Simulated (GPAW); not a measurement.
Consider NaYS2 (R-3m).

```xyz
4
Lattice="1.9802 1.1433 6.6223 -1.9802 1.1433 6.6223 0.0000 -2.2865 6.6223" Properties=species:S:1:pos:R:3 pbc="T T T"
Y     0.0000    0.0000    9.9335
S     0.0000    0.0000   15.0473
S     0.0000    0.0000    4.8197
Na    0.0000    0.0000    0.0000
```

Absorber: atom 4, with 6 S at 2.91 Å (octahedral, site symmetry -3m). Method: GPAW, LDA, full core hole (charged cell), 12-atom cell with 6.9 Å between holes, 3×3×3 k points, dipole transitions, Gaussian full width 0.9 eV up to 4 eV, rising linearly to 3.5 eV at 25 eV.

Question: Where do the maxima of the Na K edge fall?

Main maxima up to 24 eV above the zero (height): 3.3 eV (2.61) and 16.1 eV (0.86). A K edge sees empty p states on the absorber. The total-energy difference plus the lowest empty eigenvalue puts the zero at 1076.45 eV. One term is added: -11.92 eV, since the hole is spin-paired here and a spin-polarised one costs that much less in the free atom (computed apart). The photon energy is then 1064.53 eV. The tabulated edge of the element is 1070.8 eV. The functional and the charged cell's background leave an error in such absolute values: in the free atom LDA prices this hole 5.9 eV below PBE (computed apart), and PBE is itself good to a few eV.

The Na K spectrum (energy from the lowest empty level; intensity scaled to a mean of 1 over the first 20 eV; polarised curves are means over the symmetry-equivalent atoms):

| E (eV) | isotropic | ε ⊥ c | ε ∥ c |
| --- | --- | --- | --- |
| -2.00 | 0.00 | 0.00 | 0.00 |
| -1.25 | 0.00 | 0.00 | 0.00 |
| -0.50 | 0.00 | 0.00 | 0.00 |
| 0.25 | 0.01 | 0.02 | 0.01 |
| 1.00 | 0.11 | 0.14 | 0.05 |
| 1.75 | 0.41 | 0.53 | 0.16 |
| 2.50 | 1.37 | 1.19 | 1.72 |
| 3.25 | 2.59 | 2.64 | 2.50 |
| 4.00 | 1.91 | 2.10 | 1.53 |
| 4.75 | 1.56 | 1.52 | 1.64 |
| 5.50 | 1.44 | 1.28 | 1.75 |
| 6.25 | 1.41 | 1.43 | 1.38 |
| 7.00 | 1.37 | 1.27 | 1.57 |
| 7.75 | 1.21 | 1.07 | 1.48 |
| 8.50 | 0.97 | 0.96 | 0.99 |
| 9.25 | 0.90 | 1.01 | 0.66 |
| 10.00 | 0.93 | 1.08 | 0.63 |
| 10.75 | 0.94 | 0.99 | 0.82 |
| 11.50 | 0.93 | 0.94 | 0.92 |
| 12.25 | 0.87 | 0.87 | 0.86 |
| 13.00 | 0.81 | 0.82 | 0.80 |
| 13.75 | 0.77 | 0.81 | 0.69 |
| 14.50 | 0.75 | 0.79 | 0.66 |
| 15.25 | 0.80 | 0.80 | 0.81 |
| 16.00 | 0.85 | 0.77 | 1.02 |
| 16.75 | 0.83 | 0.70 | 1.09 |
| 17.50 | 0.77 | 0.64 | 1.03 |
| 18.25 | 0.74 | 0.66 | 0.89 |
| 19.00 | 0.73 | 0.71 | 0.77 |
| 19.75 | 0.72 | 0.74 | 0.67 |
| 20.50 | 0.67 | 0.73 | 0.57 |
| 21.25 | 0.61 | 0.67 | 0.49 |
| 22.00 | 0.56 | 0.61 | 0.46 |
| 22.75 | 0.55 | 0.58 | 0.49 |
| 23.50 | 0.56 | 0.57 | 0.54 |
| 24.25 | 0.58 | 0.58 | 0.57 |
| 25.00 | 0.57 | 0.58 | 0.57 |
| 25.75 | 0.55 | 0.57 | 0.52 |
| 26.50 | 0.53 | 0.56 | 0.47 |
| 27.25 | 0.51 | 0.55 | 0.43 |
| 28.00 | 0.51 | 0.55 | 0.41 |
| 28.75 | 0.51 | 0.56 | 0.43 |
| 29.50 | 0.52 | 0.55 | 0.46 |
| 30.25 | 0.52 | 0.54 | 0.50 |
| 31.00 | 0.52 | 0.52 | 0.51 |
| 31.75 | 0.50 | 0.50 | 0.50 |

The mesh is coarse (0.37 Å⁻¹ between points), so small maxima may be mesh ripples. Lifetime broadening is put in by hand, and intensities beyond about 20 eV depend on it and on the partial waves; weight that the partial waves miss at high energy is lost. The structure is a published determination, not relaxed.

Run times and hardware (GPAW, LDA, NaYS2, cutoff 500 eV), all on 2 MPI ranks of Arm Neoverse V2, shared host:

| run | atoms | k-mesh | spectrum's k-mesh | empty bands | core hole | wall time |
| --- | --- | --- | --- | --- | --- | --- |
| SCF | 4 | 7×7×7 | – | – | – | 1.8 min |
| core-level spectrum | 12 | 2×2×2 | 3×3×3 | 178 | FCH | 5.8 min |

[Banner, clock and machine lines of the logs are left out without a mark of their own.]

[Logs are printed without paths, hosts, clocks, repeated set-up lines and the standing remarks that a program may print on its own settings, such as how far it seeks lower states.]

[Hosts, paths, dates, database ids (printed as entryN), source tags and the programs' standing remarks are cut or masked in the printed files.]

[Lists of maxima count a maximum above −3 eV only where it reaches 4 % of the highest in the window and stands out from its surroundings by 2 % of it (1.5 % where it reaches 55 %); shoulders and weaker maxima are passed over, and of the rest the first, up to two pre-edge ones and the few strongest are named.]
